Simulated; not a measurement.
# The complex Al_Sn-Sb_O in SnO2 (P4_2/mnm) at charge 0, part 2 of 2

One charge state (0) of a complex in SnO2 (P4_2/mnm), run in a cell of 72 host atoms with 1 Sn and 1 O taken out and 1 Al and 1 Sb put in.

Plane-wave PAW DFT, r2SCAN; relaxation and single points of a defect supercell.

So far: Starting point; Relaxing the atoms, r2SCAN.

## Step 2: Relaxing the atoms, r2SCAN (continued)

Level of this step: plane-wave PAW DFT, r2SCAN; relaxation of all atoms of a defect supercell; PAW set soft_1.

The steps of the relaxation:

```tsv
step	energy less that of the first step (eV)	largest force component (eV/Å)
1	0.0000	14.7868
2	-8.2446	8.7767
3	-11.0866	6.5723
4	-13.0165	1.7985
5	-13.4439	0.7383
6	-13.5907	1.0580
7	-13.7225	0.5067
8	-13.7924	0.3248
9	-13.9588	0.3773
10	-14.1664	0.5351
11	-14.4267	0.5108
12	-14.7718	0.7318
13	-14.9182	1.0649
14	-14.9678	0.5172
15	-15.0332	0.1371
16	-15.0320	0.1585
17	-15.0401	0.0598
18	-15.0418	0.0291
19	-15.0422	0.0089
```

Relaxation step 16 was tried and not accepted.

The atoms that moved most (Å, from the sites as typed, ahead of the random displacement, the mean shift of all atoms taken out):

```tsv
atom	dx	dy	dz	length
Al68	-0.318	1.366	0.002	1.403
Sb18	1.043	0.253	-0.008	1.073
O36	0.188	-0.278	0.001	0.335
O34	0.030	0.206	0.104	0.232
O28	0.030	0.201	-0.099	0.227
O10	-0.059	-0.173	0.008	0.183
O16	-0.051	-0.149	-0.016	0.158
O51	-0.008	-0.125	0.086	0.152
```

The largest force component ends at 0.0089 eV/Å, within the tolerance of 0.02 eV/Å. The energy fell by 15.04 eV, counted from the randomly displaced start.

Neighbours of the ideal centre at the end:

```tsv
atom	distance (Å)
Sb18	0.570
Al68	2.132
O51	2.376
O45	2.406
O28	2.518
O34	2.525
Sn13	2.912
Sn7	2.914
```

Among the atoms that came to bonding distance: O45–Sb18 2.18 Å (from 2.92); O51–Sb18 2.16 Å (from 2.92).

## Step 3: Single point on the relaxed structure

Defect states can disperse in a cell of this size, so the energy is taken again at a 2×2×2 shifted mesh, on the relaxed structure. This run also reports how far each state near the gap is spread, and the spin density at the nuclei.

The sampling is now a 2×2×2 shifted mesh.

File q0_M2.point/input.yaml:

```yaml
crystal:
  checkpoint: "../q0_M2.relax.run"
  host: checkpoint
basis:
  ecutwfc: 500
  xc_grid: 2
hamiltonian:
  xc: r2scan
  pseudopotentials: { kind: paw, paw: { folder: soft_1 } }
kpoints:
  mp_grid: { grid: [2, 2, 2], shift: [0.5, 0.5, 0.5] }
magnetization:
  spin_polarized: true
  initial_magnetization: 2
  spin_locking: { lock_magnetization: hard }
scf:
  occupations: { method: fermi_dirac, width: 0.01 }
  max_iter: 60
output:
  forces: true
  eigenvalues: true
  charged_corrections:
    epsilon: [4.6, 4.6, 4.91]
    static_epsilon: [13.48, 13.48, 10.42]
    defect_position: [0.423514, 0.423514, 0.666667]
  eigenstates: { localisation: true }
  populations: true
  efg: {}
  band_densities: [{ bands: [v1, v1] }, { bands: [c1, c1] }]
  write_density: true
  write_potential: true
  volumetric_format: npy
  elf: true
checkpoint:
  read: "../q0_M2.relax.run"
  write: "../q0_M2.point.run"
  compress: false
  write_wavefunctions: false
  write_every: 100000
```

Started as:

```console
> dft run input.yaml --threads 8 --pin off --max-ram 15073MiB --backend cpu --events-out ev --progress --plain --runs-dir out
```

Numbers of over 12 decimals in the logs are rounded to 6 here.

The program printed:

```text
[...]
crystal.checkpoint: the structure is that of <dir>, a `relax` run, at its step 19: its result, under r2scan at a charge of 0 e; 72 atoms read, 0 with a starting moment; crystal.structure_sha256 for this input is
Sn, Sb: output.efg is read without spin–orbit coupling, which moves field gradients at and beside such atoms by some per cent and up to a factor of two; PAW files take it under magnetization.noncollinear and magnetization.spin_orbit
[...]
Crystal: 72 atoms, lattice volume = 869.415 Å³
Basis set: ecut = 500 eV, 22119 PW (Γ), exchange–correlation on 144×144×144 points (8 copies of the dense FFT grid, shifted against one another)
Bands: 384, of which v1, the nominal top of the filled ones, is band 311 counted from 1 (310 counted from 0)
Symmetry: 1 space group operations
[...]
k-points: 4 of 8 (time reversal used)
[...]
Stability of the state it starts from, as read at its close in the collinear treatment: not read, because the mixer in use, unlike msr1, does not test its closes by its own steps (another_mixer); its run was given moments
Starting moments: Σ|m| = 2 μB on 72 of 72 sites; this step starts from the density that it was given
[...]
SCF iter  11: F=-172660.659425 eV  HF=-172660.659425 eV  |F-HF|=2.50e-9  |Δ(HF+E_count)|=   4.19e-8  Δρ=6.83e-7 (↑6.73e-7 ↓6.83e-7)  dr2=1.13e-8  dr2_τ=8.88e-11  dr2_m=3.94e-10  M=2.000 μB ∫|m|=2.134 μB  ethr=9.25e-12  ⟨swp⟩=9.2  Hψ=17987  notcnv=0
SCF 1 converged in 11 iterations: F = -172660.659425 eV  dr2 = 1.13e-8
[...]
this state was not tested for a lower state beside it, because the mixer in use, unlike msr1, does not test its closes by its own steps (another_mixer; see scf.mixing.algorithm and scf.lower_state_search)
SCF converged after 11 iterations
Magnetization: 2.0000 μB (312.0000 up, 310.0000 down)
Absolute magnetization: 2.1433 μB (∫|ρ↑−ρ↓|, with the PAW one-centre terms)
[...]
Per-site moments (μB) at R_I (Å): [(0.0046993, 0.838690265317), (0.00248411, 0.844688), (0.00624691, 0.848571), [... 69 left out ...]
Free energy (F): -172660.659425 eV
[...]
Internal energy: -172660.659425 eV  (E = F + TS)
E sigma→0 (E₀):  -172660.659425 eV
Fermi energy:    11.881627 (↑ 12.089862, ↓ 11.465298) eV
[...]
--- Forces (eV/Å), atoms counted from 1 ---
  atom   1  Sn     0.00202229    -0.00591562     0.02675962
  atom   2  Sn     0.00917979    -0.00149112     0.00381580
  [... 4 atoms left out ...]
  atom   7  Sn    -0.01686002     0.04799370     0.02917998
  [... 5 atoms left out ...]
  atom  13  Sn     0.07297570    -0.04560069    -0.07757786
  [... 4 atoms left out ...]
  atom  18  Sb    -0.07554696     0.12324572     0.01057090
  [... 9 atoms left out ...]
  atom  28  O     -0.01472307     0.02491584    -0.03151648
  [... 5 atoms left out ...]
  atom  34  O      0.00455387    -0.02316616     0.00127079
  [... 10 atoms left out ...]
  atom  45  O     -0.01993817    -0.11018614     0.03831788
  [... 5 atoms left out ...]
  atom  51  O      0.10965047    -0.01877457     0.10594730
  [... 4 atoms left out ...]
  atom  56  Sn     0.01064433    -0.00416542    -0.02466244
  [... 11 atoms left out ...]
  atom  68  Al     0.01111165    -0.07381141    -0.02140260
  [... 2 atoms left out ...]
  atom  71  O      0.01997670     0.04320249    -0.00989115
  [... 1 atom left out ...]
  max |Σ_I F_I| component: 3.43e-3 eV/Å
--- PAW observables at the nuclei: V_zz in 10²¹ V/m², potentials from the cell's mean, atoms counted from 1 ---
  [... 12 lines on atoms farther from the defect left out ...]
  atom   7  Sn V_zz =    -7.859436   η = 0.1528   by run symmetry: allowed
            electrostatic potential = -8175.489206 V   contact ρ = 1310813.163461 e/Å³   contact ρ_s (e/Å³): all electrons +26.002100, valence +25.360136
  [... 10 lines on atoms farther from the defect left out ...]
  atom  13  Sn V_zz =    -8.071123   η = 0.1403   by run symmetry: allowed
[...]
atom  18  Sb V_zz =   -66.526249   η = 0.0178   by run symmetry: allowed
[...]
atom  28  O  V_zz =    -8.180496   η = 0.8119   by run symmetry: allowed
[...]
atom  34  O  V_zz =    -8.182477   η = 0.8181   by run symmetry: allowed
[...]
atom  45  O  V_zz =    -9.886170   η = 0.3704   by run symmetry: allowed
[...]
atom  51  O  V_zz =   -10.237173   η = 0.3019   by run symmetry: allowed
[...]
atom  56  Sn V_zz =    +4.298117   η = 0.2136   by run symmetry: allowed
[...]
atom  68  Al V_zz =    +1.445702   η = 0.9166   by run symmetry: allowed
[...]
atom  71  O  V_zz =    -7.222013   η = 0.4497   by run symmetry: allowed
[...]
--- Band table (eV; the first three rows and the last of 8) ---
[...]
[... further k-points left out ...]
--- Löwdin populations: 72 sites ---
  site symbol       q [e]    m [muB]
     0     Sn     12.1535     0.0162
     1     Sn     12.1423     0.0095
  [... 4 atoms left out ...]
     6     Sn     12.5000     0.2143
  [... 5 atoms left out ...]
    12     Sn     12.5001     0.2245
  [... 4 atoms left out ...]
    17     Sb     14.2516     0.6060
  [... 9 atoms left out ...]
    27      O      6.8708     0.0233
  [... 5 atoms left out ...]
    33      O      6.8709     0.0241
  [... 10 atoms left out ...]
    44      O      6.8463     0.0900
  [... 5 atoms left out ...]
    50      O      6.8465     0.0834
  [... 4 atoms left out ...]
    55     Sn     12.1385     0.0061
  [... 11 atoms left out ...]
    67     Al      1.8709     0.0023
  [... 2 atoms left out ...]
    70      O      6.8645     0.0045
  [... 1 atom left out ...]
  spilling = 0.005162 (of n_electrons = 622.000000)
--- Band densities, each state counted as filled ---
  window                                       electrons  max residual (eV)  cut levels
  bands: [v1, v1]                    1.000000 + 1.000000             2.2e-4           0
  bands: [c1, c1]                    1.000000 + 1.000000             2.4e-4           0
```

Elapsed: 3.8 min, on 8 threads of Arm Neoverse V2, shared host; peak memory 11 GiB.

The column dr2 measures how far the density is from self-consistency, as an energy; F and HF (Harris–Foulkes) agree once it is small.

Under r2SCAN at a 2×2×2 shifted mesh the largest force component on this structure is 0.12 eV/Å, so it isn't at rest in these settings.

States next to the filling edge at the first k-point, on the run's own zero (eigenstates.tsv). The participation number counts the atoms that a state is spread over, of 72; bands count from 0.

```tsv
spin	band	energy (eV)	occupation	participation	largest share on	share
down	304	8.510	1.00	31.1	O47	0.07
down	305	8.546	1.00	26.7	O41	0.10
down	306	8.617	1.00	22.7	O6	0.10
down	307	8.664	1.00	26.5	O24	0.08
down	308	8.899	1.00	36.8	O4	0.05
down	309	10.977	1.00	9.9	Sb18	0.26
down	310	11.959	0.00	22.6	Sb18	0.13
down	311	12.369	0.00	23.7	Sb18	0.15
down	312	12.902	0.00	12.3	Sb18	0.25
down	313	13.628	0.00	51.9	Sb18	0.06
down	314	13.808	0.00	47.5	Sn56	0.05
up	306	8.582	1.00	23.6	O6	0.10
up	307	8.617	1.00	24.8	O24	0.09
up	308	8.870	1.00	37.4	O4	0.05
up	309	10.710	1.00	9.1	Sb18	0.28
up	310	11.206	1.00	10.8	Sb18	0.19
up	311	11.838	1.00	9.6	Sb18	0.29
up	312	12.383	0.00	40.0	Sb18	0.10
up	313	13.530	0.00	49.8	Sn50	0.05
up	314	13.742	0.00	46.5	Sn56	0.05
up	315	13.867	0.00	62.9	Sn31	0.04
up	316	14.362	0.00	57.2	Sn25	0.05
```

Under r2SCAN at the first k-point of a 2×2×2 shifted mesh, the highest filled state is spin up, spread over 10 of 72 atoms, and the lowest empty one, 0.12 eV above it, is spin down, spread over 23 of 72 atoms.

Valence electrons by atom (Löwdin), nearest atoms first, with the excess over far atoms of the same element, which can also hold differences between inequivalent host sites (the log counts sites from 0):

```tsv
atom	distance from the centre (Å)	electrons	excess
Sb18	0.57	14.252	-
Al68	2.13	1.871	-
O51	2.38	6.847	-0.018
O45	2.41	6.846	-0.019
O28	2.52	6.871	0.006
O34	2.53	6.871	0.006
Sn13	2.91	12.500	0.353
Sn7	2.91	12.500	0.353
```

The largest moments in the atoms' spheres: Sb18 0.13, O45 0.08, O51 0.08, O6 0.06, O12 0.06, O17 0.05 μB.

Contact couplings A = (2/3) μ0 ge μB gN μN ρs / (2S h), for each element's most abundant magnetic isotope:

```tsv
atom	isotope	distance from the centre (Å)	contact spin density (e/Å³)	A (MHz)
Sn13	119Sn	2.91	26.1	-3241.1
Sn7	119Sn	2.91	26.0	-3229.2
Sb18	121Sb	0.57	16.5	1318.4
Sn26	119Sn	5.22	3.46	-430.2
Sn20	119Sn	5.23	3.18	-395.2
Sn14	119Sn	5.74	3.12	-387.3
Sn32	119Sn	4.11	2.73	-338.4
Sn1	119Sn	5.33	2.60	-322.9
Sn8	119Sn	6.56	1.81	-224.3
Sn2	119Sn	6.56	1.73	-214.8
```

Spin density in the ab plane at fractional z = 0.667, through the centre, with atoms of Sn and O and Sb and Al within 0.45 Å of it.

Values in e/Å³, 13 rows by 16 columns, each cell a mean:
```
 0.00  0.00  0.00  0.00  0.00  0.00  0.00  0.00  0.00  0.00  0.00  0.00  0.00  0.00  0.00  0.00
 0.00  0.00  0.00  0.00  0.00  0.00  0.00  0.00  0.00  0.00  0.00  0.00  0.00  0.00  0.00  0.00
 0.00  0.00  0.00  0.00  0.00  0.00  0.00  0.00  0.00  0.00  0.00  0.00  0.00  0.00  0.00  0.00
 0.00  0.00  0.00  0.00  0.00  0.00  0.00  0.00  0.00  0.00  0.00  0.00  0.00  0.00  0.00  0.00
 0.00  0.00  0.01  0.00  0.00  0.00  0.00  0.00  0.00  0.00  0.00  0.00  0.00  0.00  0.00  0.00
 0.00  0.00  0.00  0.00  0.00  0.00  0.01  0.01  0.00  0.00  0.00  0.00  0.00  0.00  0.00  0.00
 0.00  0.00  0.00  0.00  0.01  0.02  0.03  0.01  0.00  0.00  0.00  0.00  0.00  0.00  0.00  0.00
 0.00  0.00  0.00  0.01  0.01  0.02  0.01  0.02  0.01  0.01  0.00  0.00  0.00  0.00  0.00  0.00
 0.00  0.00  0.00  0.01  0.01 -0.01  0.01  0.04  0.08  0.04  0.00  0.00  0.00  0.00  0.00  0.00
 0.00  0.00  0.00  0.00  0.00 -0.01  0.02  0.10  0.09  0.02  0.00  0.00  0.00  0.00  0.00  0.00
 0.00  0.00  0.06  0.01  0.00  0.00  0.01  0.02  0.01  0.01  0.07  0.01  0.00  0.00  0.00  0.00
 0.00  0.00  0.02  0.00  0.00  0.00  0.00  0.00  0.00  0.00  0.02  0.02  0.00  0.00  0.00  0.00
 0.00  0.00  0.00  0.00  0.00  0.00  0.00  0.00  0.00  0.00  0.00  0.00  0.00  0.00  0.00  0.00
```
Columns run along a (9.5 Å), rows up along b (9.5 Å). Atoms in or near the plane, at fractional coordinates: Sn at (0.99, 0.00), O at (0.15, 0.15), Sb at (0.46, 0.37), Sn at (0.00, 0.50), O at (0.15, 0.65), O at (0.37, 0.82), Sn at (0.50, 0.00), O at (0.65, 0.15), O at (0.85, 0.34), Al at (0.47, 0.64), O at (0.65, 0.66), O at (0.85, 0.84).

Electrostatic potential energy in the ab plane at fractional z = 0.667, through the centre, with atoms of Sn and O and Sb and Al within 0.45 Å of it. With pseudopotentials it is smooth inside the atoms' cores, unlike the true potential.

Values in eV, 13 rows by 16 columns, each cell a mean:
```
 -6  -7  11  15  15  13   0 -10  -2 -11  10  15  15  11  -3  -8
  4  10  13  14  13  -6  -9   3   1   8  13  14   7 -22 -14   5
 15  15  13  12   9 -22 -23   7  11  13  13  12   6 -15  -3  15
 16  12  -4   4  11   7   0   0   1   4 -10   2  11  13  15  15
  9  -2 -27 -11  13   9  -3  14   1  -8 -26  -6  13  13  12  10
-10  -3   2  12  15  12   3   0   1  11  10  15  15  13   3 -11
 10 -13  10  15  15  13   6  -1   5  13  16  16  16  13  -7   2
-10   1  12  14  14   6 -21 -28 -20   7  14  16  13  -2  -2  -9
 12  13  14  13  12   5 -22 -28 -21   6  13  13   1 -27 -14  12
 16  15  13  11  11  11   5  -1   5  12  12  11  10   3  11  16
 14   0 -23  -2  12  13  13  12  13   3 -22  -8  12  13  14  14
 -4  -4 -18   3  15  14  10   0  -3  -1 -18  -2  14  13   8  -3
  2 -10  11  15  15  13  -2  -7   4 -12  10  15  15  12  -7  -2
```
Columns run along a (9.5 Å; values clipped at the 3rd and 97th percentile), rows up along b (9.5 Å). Atoms in or near the plane, at fractional coordinates: Sn at (0.99, 0.00), O at (0.15, 0.15), Sb at (0.46, 0.37), Sn at (0.00, 0.50), O at (0.15, 0.65), O at (0.37, 0.82), Sn at (0.50, 0.00), O at (0.65, 0.15), O at (0.85, 0.34), Al at (0.47, 0.64), O at (0.65, 0.66), O at (0.85, 0.84).

Valence density in the ab plane at fractional z = 0.667, through the centre, with atoms of Sn and O and Sb and Al within 0.45 Å of it. It is the smooth field of the valence electrons, not physical close to the nuclei.

Ten steps, logarithmic in the rise over the least value, from '0' (0 e/Å³) to '9' (13 e/Å³), each cell a mean:
```
974100000014798731000012368
642100001223566420001244445
211000013554322110002477642
000000125786311000013588741
000000135886410001112467531
001222124665311123322234310
013454312333211356642111100
024787421111002478853100000
125787420010002468752000001
334565310011111245431000123
763332100012221112110001257
985210000122332100000001379
974100000123443100000012368
652100001246874210001234346
211000001258996310002477532
000000011258986210013688741
000000111235653210012577531
001121111122322112212344310
013454211111111235532111100
125786310000001368753100000
135887410000112368863100001
434665210001233356642000123
764332100013577533320001257
984210000014799731100001379
```
Columns run along a (9.5 Å), rows up along b (9.5 Å). Atoms in or near the plane, at fractional coordinates: Sn at (0.99, 0.00), O at (0.15, 0.15), Sb at (0.46, 0.37), Sn at (0.00, 0.50), O at (0.15, 0.65), O at (0.37, 0.82), Sn at (0.50, 0.00), O at (0.65, 0.15), O at (0.85, 0.34), Al at (0.47, 0.64), O at (0.65, 0.66), O at (0.85, 0.84).

## Step 4: What came out

```json
{
 "charge": "0",
 "total moment": "2.00 μB, locked in the input",
 "energy over the lowest state of this charge, uncorrected": "0.48 eV",
 "energy gained in the first finished relaxation of this state as set up": "15.04 eV, from the randomly displaced start",
 "largest displacement from the ideal sites": "1.40 Å",
 "atoms nearest to the centre": "Sb 0.57, Al 2.13, O 2.38, O 2.41, O 2.52, O 2.53 Å",
 "highest filled state at the first k-point": "spin up, spread over 10 of 72 atoms",
 "lowest empty state at the first k-point": "0.12 eV above it, spin down, spread over 23 of 72 atoms",
 "largest contact hyperfine coupling": "-3241 MHz (119Sn, Sn13)"
}
```

**Reading.** At charge 0 the cell relaxes by 15.04 eV from its start (a figure that depends in part on that start) in its first finished relaxation; after the last one (r2SCAN) atoms stand up to 1.40 Å from the ideal sites; at the first k-point the highest filled state is spread over 10 of 72 atoms and the lowest empty one lies 0.12 eV above it. Another run of this charge, with another spin or start, lies 0.48 eV lower under r2SCAN at a 2×2×2 shifted mesh, so this is not the ground state. The energy fell by 15.042 eV from the randomly displaced start; against the sites as typed, Al68 ends farthest off, by 1.40 Å, once the mean shift is taken out. What this leaves open: r2SCAN makes the gap too small and tends to spread out bound carriers; spin–orbit coupling, which can matter with heavy atoms, is left out; force components of up to 0.12 eV/Å remain in a run at the final settings.

[Logs are printed without paths, hosts, clocks, repeated set-up lines and the standing remarks that a program may print on its own settings, such as how far it seeks lower states.]

[Hosts, paths, dates, database ids (printed as entryN), source tags and the programs' standing remarks are cut or masked in the printed files.]

[A defect's name tells the site on which it was built; relaxed atoms can leave that site.]

[For some hosts the program warned that the k-mesh of the response run may be too coarse for force constants and the static dielectric constant; such warnings are not shown here.]
